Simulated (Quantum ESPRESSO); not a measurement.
# Band extrema and thermoelectric coefficients of Ca2Ge, part 4 of 5

Aim: where do the bands of Ca2Ge have their extrema, how heavy are electrons and holes, and what Seebeck coefficient follows?

Quantum ESPRESSO 7.5; DFT LDA, scalar-relativistic, plane waves, PseudoDojo norm-conserving pseudopotentials.

So far, gap on the ground-state mesh (eV): step 2 (a first look on a coarse mesh) 0.540; step 3 (relaxing the structure) 0.449. The relaxed cell has a = 7.010 Å (conventional setting).

### 5. Bands over the whole zone

A mesh of 14×14×14 points at fixed density shows where the extrema lie and feeds the interpolation.

Contents of nscf.in:

```
&control
  verbosity = 'high'
   calculation = 'nscf'
   prefix = 'x'
   outdir = './tmp'
   pseudo_dir = './pseudo'
/
&system
  nbnd = 26
   ibrav = 0
   nat = 3
   ntyp = 2
   ecutwfc = 78.0
   occupations = 'fixed'
/
&electrons
  diago_full_acc = .true.
  diago_thr_init = 1.0d-9
   conv_thr = 1.0d-12
   mixing_beta = 0.7
   electron_maxstep = 100
/
ATOMIC_SPECIES
 Ca     40.0780  Ca.upf
 Ge     72.6300  Ge.upf
CELL_PARAMETERS angstrom
     0.000000000    3.505170264    3.505170264
     3.505170264    0.000000000    3.505170264
     3.505170264    3.505170264    0.000000000
ATOMIC_POSITIONS crystal
 Ca     0.750000000   0.750000000   0.750000000
 Ca     0.250000000   0.250000000   0.250000000
 Ge     0.000000000   0.000000000   0.000000000
K_POINTS automatic
 14 14 14 0 0 0
```

Started as:

```console
OMP_NUM_THREADS=1 mpirun -n 4 pw.x -nk 4 -in nscf.in > nscf.out
```

Log:

```text
[banner, memory and clock lines left out]
Program PWSCF v.7.5

     Atomic positions and unit cell read from directory:
     ./tmp/x.save/

     Message from routine setup:
     using ibrav=0 with symmetry is DISCOURAGED, use correct ibrav instead

     G-vector sticks info

     bravais-lattice index     =            0
     lattice parameter (alat)  =       9.3675  a.u.
     unit-cell volume          =     581.2379 (a.u.)^3
     number of atoms/cell      =            3
     number of atomic types    =            2
     number of electrons       =        34.00
     number of Kohn-Sham states=           26
     kinetic-energy cutoff     =      78.0000  Ry
     charge density cutoff     =     312.0000  Ry
     Exchange-correlation= SLA  PW   NOGX NOGC
                           (   1   4   0   0   0   0   0)

     celldm(1)=   9.367485  celldm(2)=   0.000000  celldm(3)=   0.000000
     celldm(4)=   0.000000  celldm(5)=   0.000000  celldm(6)=   0.000000

     crystal axes: (cart. coord. in units of alat)
               a(1) = (   0.000000   0.707107   0.707107 )
               a(2) = (   0.707107   0.000000   0.707107 )
               a(3) = (   0.707107   0.707107   0.000000 )

     reciprocal axes: (cart. coord. in units 2 pi/alat)
               b(1) = ( -0.707107  0.707107  0.707107 )
               b(2) = (  0.707107 -0.707107  0.707107 )
               b(3) = (  0.707107  0.707107 -0.707107 )

     PseudoPot. # 1 for Ca read from file:
     ./pseudo/Ca.upf
     Pseudo is Norm-conserving + core correction, Zval = 10.0
     Using radial grid of 1724 points,  6 beta functions with:
                l(1) =   0
                l(2) =   0
                l(3) =   1
                l(4) =   1
                l(5) =   2
                l(6) =   2

     PseudoPot. # 2 for Ge read from file:
     ./pseudo/Ge.upf
     Pseudo is Norm-conserving + core correction, Zval = 14.0
     Using radial grid of 1524 points,  6 beta functions with:
                l(1) =   0
                l(2) =   0
                l(3) =   1
                l(4) =   1
                l(5) =   2
                l(6) =   2

     atomic species   valence    mass     pseudopotential
     Ca               10.00    40.07800     Ca( 1.00)
     Ge               14.00    72.63000     Ge( 1.00)

     48 Sym. Ops., with inversion, found

   Cartesian axes

     site n.     atom                  positions (alat units)
         1        Ca     tau(   1) = (   1.0606602   1.0606602   1.0606602  )
         2        Ca     tau(   2) = (   0.3535534   0.3535534   0.3535534  )
         3        Ge     tau(   3) = (   0.0000000   0.0000000   0.0000000  )

   Crystallographic axes

     site n.     atom                  positions (cryst. coord.)
         1        Ca     tau(   1) = (  0.7500000  0.7500000  0.7500000  )
         2        Ca     tau(   2) = (  0.2500000  0.2500000  0.2500000  )
         3        Ge     tau(   3) = (  0.0000000  0.0000000  0.0000000  )

     number of k points=   104
                       cart. coord. in units 2pi/alat
        k(    1) = (   0.0000000   0.0000000   0.0000000), wk =   0.0007289
        k(    2) = (   0.0505076   0.0505076  -0.0505076), wk =   0.0058309
        k(    3) = (   0.1010153   0.1010153  -0.1010153), wk =   0.0058309
        k(    4) = (   0.1515229   0.1515229  -0.1515229), wk =   0.0058309
        k(    5) = (   0.2020305   0.2020305  -0.2020305), wk =   0.0058309
        k(    6) = (   0.2525381   0.2525381  -0.2525381), wk =   0.0058309
        [...]

                       cryst. coord.
        k(    1) = (   0.0000000   0.0000000   0.0000000), wk =   0.0007289
        k(    2) = (  -0.0000000  -0.0000000   0.0714286), wk =   0.0058309
        k(    3) = (  -0.0000000  -0.0000000   0.1428571), wk =   0.0058309
        k(    4) = (  -0.0000000  -0.0000000   0.2142857), wk =   0.0058309
        k(    5) = (  -0.0000000  -0.0000000   0.2857143), wk =   0.0058309
        k(    6) = (   0.0000000   0.0000000   0.3571429), wk =   0.0058309
        [...]

     Dense  grid:    54097 G-vectors     FFT dimensions: (  54,  54,  54)

     Dynamical RAM for                 wfc:       2.68 MB

     Dynamical RAM for     wfc (w. buffer):       2.68 MB

     Dynamical RAM for           str. fact:       1.65 MB

     Dynamical RAM for           local pot:       0.00 MB

     Dynamical RAM for          nlocal pot:       5.57 MB

     Dynamical RAM for                qrad:       2.84 MB

     Dynamical RAM for          rho,v,vnew:       6.08 MB

     Dynamical RAM for           G-vectors:       3.51 MB

     Dynamical RAM for          h,s,v(r/c):       0.12 MB

     Dynamical RAM for          <psi|beta>:       0.02 MB

     Dynamical RAM for                 psi:       5.37 MB

     Dynamical RAM for                hpsi:       5.37 MB

     Dynamical RAM for      wfcinit/wfcrot:       5.38 MB

     The potential is recalculated from file :
     ./tmp/x.save/charge-density

     Starting wfcs are   19 randomized atomic wfcs +    7 random wfcs

     Band Structure Calculation
     Davidson diagonalization with overlap

     Computing kpt #:     1  of    26 on this pool

     Computing kpt #:     2  of    26 on this pool

     Computing kpt #:     3  of    26 on this pool

     Computing kpt #:     4  of    26 on this pool

     Computing kpt #:     5  of    26 on this pool

     Computing kpt #:     6  of    26 on this pool

     Computing kpt #:     7  of    26 on this pool

     Computing kpt #:     8  of    26 on this pool

     Computing kpt #:     9  of    26 on this pool

     Computing kpt #:    10  of    26 on this pool

     Computing kpt #:    11  of    26 on this pool

     Computing kpt #:    12  of    26 on this pool

     Computing kpt #:    13  of    26 on this pool

     Computing kpt #:    14  of    26 on this pool

     Computing kpt #:    15  of    26 on this pool

     Computing kpt #:    16  of    26 on this pool

     Computing kpt #:    17  of    26 on this pool

     Computing kpt #:    18  of    26 on this pool

     Computing kpt #:    19  of    26 on this pool

     Computing kpt #:    20  of    26 on this pool

     Computing kpt #:    21  of    26 on this pool

     Computing kpt #:    22  of    26 on this pool

     Computing kpt #:    23  of    26 on this pool

     Computing kpt #:    24  of    26 on this pool

     Computing kpt #:    25  of    26 on this pool

     Computing kpt #:    26  of    26 on this pool

     ethr =  1.00E-09,  avg # of iterations = 57.8

     End of band structure calculation

          k = 0.0000 0.0000 0.0000 (  6735 PWs)   bands (ev):

   -33.6117 -33.5503 -16.1020 -16.1020 -16.1020 -16.0698 -16.0698 -14.9228
   -14.9228 -14.9228 -14.7654 -14.7654 -14.7654  -0.9553   6.0131   6.0131
     6.0131   7.9554   8.3153   8.3153  11.7494  11.7494  11.7494  12.4557
    12.4557  12.4557

          k = 0.0505 0.0505-0.0505 (  6768 PWs)   bands (ev):

   -33.6109 -33.5511 -16.1017 -16.1017 -16.1011 -16.0698 -16.0698 -14.9228
   -14.9212 -14.9212 -14.7681 -14.7676 -14.7676  -0.9275   5.8569   6.0315
     6.0315   8.1875   8.3318   8.3318  11.4817  11.6219  11.6219  12.1849
    12.1849  12.2548

          k = 0.1010 0.1010-0.1010 (  6741 PWs)   bands (ev):

   -33.6086 -33.5533 -16.1010 -16.1010 -16.0988 -16.0699 -16.0699 -14.9222
   -14.9164 -14.9164 -14.7763 -14.7741 -14.7741  -0.8481   5.5303   6.0839
     6.0839   8.3828   8.3828   8.7235  11.0081  11.3332  11.3332  11.7739
    11.8212  11.8212

          k = 0.1515 0.1515-0.1515 (  6759 PWs)   bands (ev):

   -33.6048 -33.5569 -16.0999 -16.0999 -16.0954 -16.0700 -16.0700 -14.9198
   -14.9085 -14.9085 -14.7895 -14.7845 -14.7845  -0.7292   5.1916   6.1613
     6.1613   8.4715   8.4715   9.3141  10.5902  11.0067  11.0067  11.2243
    11.4604  11.4604

     [... levels at further points cut ...]
          k =-0.7071 0.3030-0.0000 (  6764 PWs)   bands (ev):

   -33.5826 -33.5781 -16.0923 -16.0899 -16.0884 -16.0714 -16.0700 -15.0028
   -14.9886 -14.8830 -14.8292 -14.7312 -14.7243  -0.1403   5.0463   5.4634
     6.2293   7.5599   9.0357   9.1549  10.0413  10.3649  10.3857  11.1020
    11.5108  12.6448

     highest occupied, lowest unoccupied level (ev):     6.5487    6.9977

     XML data file, pseudopotentials, collected wavefunctions
```

It took 77 s on 4 MPI ranks of Arm Neoverse V2, shared host; peak memory 0.08 GiB; 5.1 min of CPU time.

This step gave:

```yaml
gap_on_the_band_mesh: 0.449 eV
```

### 6. Bands along a path

Eigenvalues along a path through the zone show the dispersion between the points of the mesh.

A path through the symmetry points, for the eye.

bands.in, as its differences from nscf.in of step 5:

```diff
@@ -2,3 +2,3 @@
   verbosity = 'high'
-   calculation = 'nscf'
+   calculation = 'bands'
    prefix = 'x'
@@ -33,3 +33,12 @@
  Ge     0.000000000   0.000000000   0.000000000
-K_POINTS automatic
- 14 14 14 0 0 0
+K_POINTS crystal
+ 50
+   0.000000000  0.000000000  0.000000000 1
+   0.062500000  0.000000000  0.062500000 1
+   0.125000000  0.000000000  0.125000000 1
+   0.187500000  0.000000000  0.187500000 1
+   0.250000000  0.000000000  0.250000000 1
+   0.312500000  0.000000000  0.312500000 1
+   0.375000000  0.000000000  0.375000000 1
+   0.437500000  0.000000000  0.437500000 1
+      [... 42 more points cut here ...]
```

Started as:

```console
OMP_NUM_THREADS=1 mpirun -n 4 pw.x -nk 4 -in bands.in > bands.out
```

Log:

```text
[banner, memory and clock lines left out]
Program PWSCF v.7.5

     Atomic positions and unit cell read from directory:
     ./tmp/x.save/

     Message from routine setup:
     using ibrav=0 with symmetry is DISCOURAGED, use correct ibrav instead

     G-vector sticks info

     bravais-lattice index     =            0
     lattice parameter (alat)  =       9.3675  a.u.
     unit-cell volume          =     581.2379 (a.u.)^3
     number of atoms/cell      =            3
     number of atomic types    =            2
     number of electrons       =        34.00
     number of Kohn-Sham states=           26
     kinetic-energy cutoff     =      78.0000  Ry
     charge density cutoff     =     312.0000  Ry
     Exchange-correlation= SLA  PW   NOGX NOGC
                           (   1   4   0   0   0   0   0)

     celldm(1)=   9.367485  celldm(2)=   0.000000  celldm(3)=   0.000000
     celldm(4)=   0.000000  celldm(5)=   0.000000  celldm(6)=   0.000000

     crystal axes: (cart. coord. in units of alat)
               a(1) = (   0.000000   0.707107   0.707107 )
               a(2) = (   0.707107   0.000000   0.707107 )
               a(3) = (   0.707107   0.707107   0.000000 )

     reciprocal axes: (cart. coord. in units 2 pi/alat)
               b(1) = ( -0.707107  0.707107  0.707107 )
               b(2) = (  0.707107 -0.707107  0.707107 )
               b(3) = (  0.707107  0.707107 -0.707107 )

     PseudoPot. # 1 for Ca read from file:
     ./pseudo/Ca.upf
     Pseudo is Norm-conserving + core correction, Zval = 10.0
     Using radial grid of 1724 points,  6 beta functions with:
                l(1) =   0
                l(2) =   0
                l(3) =   1
                l(4) =   1
                l(5) =   2
                l(6) =   2

     PseudoPot. # 2 for Ge read from file:
     ./pseudo/Ge.upf
     Pseudo is Norm-conserving + core correction, Zval = 14.0
     Using radial grid of 1524 points,  6 beta functions with:
                l(1) =   0
                l(2) =   0
                l(3) =   1
                l(4) =   1
                l(5) =   2
                l(6) =   2

     atomic species   valence    mass     pseudopotential
     Ca               10.00    40.07800     Ca( 1.00)
     Ge               14.00    72.63000     Ge( 1.00)

     48 Sym. Ops., with inversion, found

   Cartesian axes

     site n.     atom                  positions (alat units)
         1        Ca     tau(   1) = (   1.0606602   1.0606602   1.0606602  )
         2        Ca     tau(   2) = (   0.3535534   0.3535534   0.3535534  )
         3        Ge     tau(   3) = (   0.0000000   0.0000000   0.0000000  )

   Crystallographic axes

     site n.     atom                  positions (cryst. coord.)
         1        Ca     tau(   1) = (  0.7500000  0.7500000  0.7500000  )
         2        Ca     tau(   2) = (  0.2500000  0.2500000  0.2500000  )
         3        Ge     tau(   3) = (  0.0000000  0.0000000  0.0000000  )

     number of k points=    50
                       cart. coord. in units 2pi/alat
        k(    1) = (   0.0000000   0.0000000   0.0000000), wk =   0.0400000
        k(    2) = (   0.0000000   0.0883883   0.0000000), wk =   0.0400000
        k(    3) = (   0.0000000   0.1767767   0.0000000), wk =   0.0400000
        k(    4) = (  -0.0000000   0.2651650   0.0000000), wk =   0.0400000
        k(    5) = (   0.0000000   0.3535534   0.0000000), wk =   0.0400000
        k(    6) = (   0.0000000   0.4419417  -0.0000000), wk =   0.0400000
        [...]

                       cryst. coord.
        k(    1) = (   0.0000000   0.0000000   0.0000000), wk =   0.0400000
        k(    2) = (   0.0625000   0.0000000   0.0625000), wk =   0.0400000
        k(    3) = (   0.1250000   0.0000000   0.1250000), wk =   0.0400000
        k(    4) = (   0.1875000   0.0000000   0.1875000), wk =   0.0400000
        k(    5) = (   0.2500000   0.0000000   0.2500000), wk =   0.0400000
        k(    6) = (   0.3125000   0.0000000   0.3125000), wk =   0.0400000
        [...]

     Dense  grid:    54097 G-vectors     FFT dimensions: (  54,  54,  54)

     Dynamical RAM for                 wfc:       2.68 MB

     Dynamical RAM for     wfc (w. buffer):       2.68 MB

     Dynamical RAM for           str. fact:       1.65 MB

     Dynamical RAM for           local pot:       0.00 MB

     Dynamical RAM for          nlocal pot:       5.57 MB

     Dynamical RAM for                qrad:       2.84 MB

     Dynamical RAM for          rho,v,vnew:       6.08 MB

     Dynamical RAM for           G-vectors:       3.51 MB

     Dynamical RAM for          h,s,v(r/c):       0.12 MB

     Dynamical RAM for          <psi|beta>:       0.02 MB

     Dynamical RAM for                 psi:       5.37 MB

     Dynamical RAM for                hpsi:       5.37 MB

     Dynamical RAM for      wfcinit/wfcrot:       5.38 MB

     The potential is recalculated from file :
     ./tmp/x.save/charge-density

     Starting wfcs are   19 randomized atomic wfcs +    7 random wfcs

     Band Structure Calculation
     Davidson diagonalization with overlap

     Computing kpt #:     1  of    13 on this pool

     Computing kpt #:     2  of    13 on this pool

     Computing kpt #:     3  of    13 on this pool

     Computing kpt #:     4  of    13 on this pool

     Computing kpt #:     5  of    13 on this pool

     Computing kpt #:     6  of    13 on this pool

     Computing kpt #:     7  of    13 on this pool

     Computing kpt #:     8  of    13 on this pool

     Computing kpt #:     9  of    13 on this pool

     Computing kpt #:    10  of    13 on this pool

     Computing kpt #:    11  of    13 on this pool

     Computing kpt #:    12  of    13 on this pool

     Computing kpt #:    13  of    13 on this pool

     ethr =  1.00E-09,  avg # of iterations = 62.9

     End of band structure calculation

          k = 0.0000 0.0000 0.0000 (  6735 PWs)   bands (ev):

   -33.6117 -33.5503 -16.1020 -16.1020 -16.1020 -16.0698 -16.0698 -14.9228
   -14.9228 -14.9228 -14.7654 -14.7654 -14.7654  -0.9553   6.0131   6.0131
     6.0131   7.9554   8.3153   8.3153  11.7494  11.7494  11.7494  12.4557
    12.4557  12.4557

          k = 0.0000 0.0884 0.0000 (  6759 PWs)   bands (ev):

   -33.6109 -33.5511 -16.1016 -16.1016 -16.1012 -16.0699 -16.0698 -14.9249
   -14.9249 -14.9154 -14.7752 -14.7641 -14.7641  -0.9268   5.8517   6.0332
     6.0332   8.1864   8.3308   8.3376  11.5468  11.5468  11.5806  12.0615
    12.3850  12.3850

          k = 0.0000 0.1768 0.0000 (  6747 PWs)   bands (ev):

   -33.6086 -33.5532 -16.1006 -16.1006 -16.0992 -16.0701 -16.0698 -14.9307
   -14.9307 -14.8942 -14.8029 -14.7606 -14.7606  -0.8450   5.5156   6.0908
     6.0908   8.3004   8.4023   8.7828  10.9319  11.2076  11.2076  11.9493
    12.1478  12.1972

          k =-0.0000 0.2652 0.0000 (  6751 PWs)   bands (ev):

   -33.6052 -33.5565 -16.0991 -16.0991 -16.0963 -16.0704 -16.0697 -14.9395
   -14.9395 -14.8621 -14.8441 -14.7554 -14.7554  -0.7197   5.1696   6.1776
     6.1776   8.2190   8.5034   9.5163  10.2006  10.8976  10.8976  11.8784
    11.9340  11.9340

     [... levels at further points cut ...]
          k = 0.0000 0.7071 0.0000 (  6782 PWs)   bands (ev):

   -33.5905 -33.5702 -16.0923 -16.0923 -16.0854 -16.0720 -16.0694 -15.0153
   -14.9760 -14.9760 -14.7341 -14.7341 -14.7214  -0.1422   4.4430   6.5487
     6.5487   6.9977   8.2477   9.0086  10.4886  10.4886  10.7248  10.7248
    12.0572  12.5429

     XML data file, pseudopotentials, collected wavefunctions
```

Wall time 40 s (4 MPI ranks); peak memory 0.09 GiB.

Electronic bands along the path, in eV, zero at the Fermi or highest occupied level of the dense run; v1 is the highest filled band, c1 the lowest empty one:

| point | v3 | v2 | v1 | c1 | c2 | c3 | c4 |
| --- | --- | --- | --- | --- | --- | --- | --- |
| Γ | -0.54 | -0.54 | -0.54 | 1.41 | 1.77 | 1.77 | 5.20 |
| halfway | -1.67 | -0.27 | -0.27 | 1.46 | 2.08 | 2.99 | 3.79 |
| X | -2.11 | 0.00 | 0.00 | 0.45 | 1.70 | 2.46 | 3.94 |
| halfway | -2.00 | -0.38 | -0.01 | 0.61 | 1.95 | 2.51 | 3.77 |
| U | -1.69 | -0.97 | -0.03 | 0.89 | 2.38 | 2.68 | 3.34 |
| jump to K | -1.69 | -0.97 | -0.03 | 0.89 | 2.38 | 2.68 | 3.34 |
| halfway | -1.60 | -0.50 | -0.28 | 1.88 | 2.09 | 3.33 | 3.74 |
| Γ | -0.54 | -0.54 | -0.54 | 1.41 | 1.77 | 1.77 | 5.20 |
| halfway | -1.51 | -0.34 | -0.34 | 1.98 | 1.98 | 2.97 | 3.90 |
| L | -2.05 | -0.14 | -0.14 | 2.43 | 2.43 | 2.75 | 2.96 |
| halfway | -1.76 | -0.81 | -0.12 | 1.44 | 2.59 | 2.92 | 3.08 |
| W | -1.30 | -1.30 | -0.33 | 1.04 | 2.57 | 2.57 | 3.47 |
| halfway | -1.89 | -0.51 | -0.21 | 0.78 | 2.12 | 2.55 | 3.71 |
| X | -2.11 | 0.00 | 0.00 | 0.45 | 1.70 | 2.46 | 3.94 |

The electronic bands as a text plot (rows in eV, shown from -2.1 to 3.8 only):

```
    3.7 |    +++       ++   +++++            ++ ++++++       +
    3.4 |                ++   +++              +    +    ++++
    3.2 |                   ++++                + +++++++
    2.9 |    +++           +++   ++         ++++ ++++ +
    2.7 |                +++++                  ++    +++++++
    2.4 |       +++++++++ +                +    ++++++     ++++++
    2.2 |  ++ ++++       +    +++  ++        +++  ++         +
    1.9 |  +++    +    ++       +++++    ++++       +         ++
    1.7 |+++++     ++++       ++     ++++++          +          +
    1.5 |+    ++            ++        ++              +
    1.2 |       ++         +                           ++
    1.0 |                 +                              ++++
    0.7 |         +    +++                                   ++
    0.5 |          ++++                                        ++
    0.2 |
    0.0 |         ************                   ******        **
   -0.3 |    *****     *      *****         ***** ***  *********
   -0.5 |****           *       ************         *       *
   -0.8 | *              *    **     *  *             *
   -1.0 |  **             * **     **    **            *   **
   -1.2 |                  *               *            ***
   -1.5 |    *              **  ***         *           *  *
   -1.7 |     **         **   **             **       **    *
   -2.0 |       *********                      *******       ****
         Γ           X  U|K            Γ         L        W     X
```

The path shows a direct gap of 0.45 eV (valence top at X, conduction bottom at X).

(Continued in part 5 of 5.)

[Launcher and loader lines and one remark on files are left out of these logs.]

[Logs are printed without paths, hosts, clocks, repeated set-up lines and the standing remarks that a program may print on its own settings, such as how far it seeks lower states.]

[Hosts, paths, dates, database ids (printed as entryN), source tags and the programs' standing remarks are cut or masked in the printed files.]
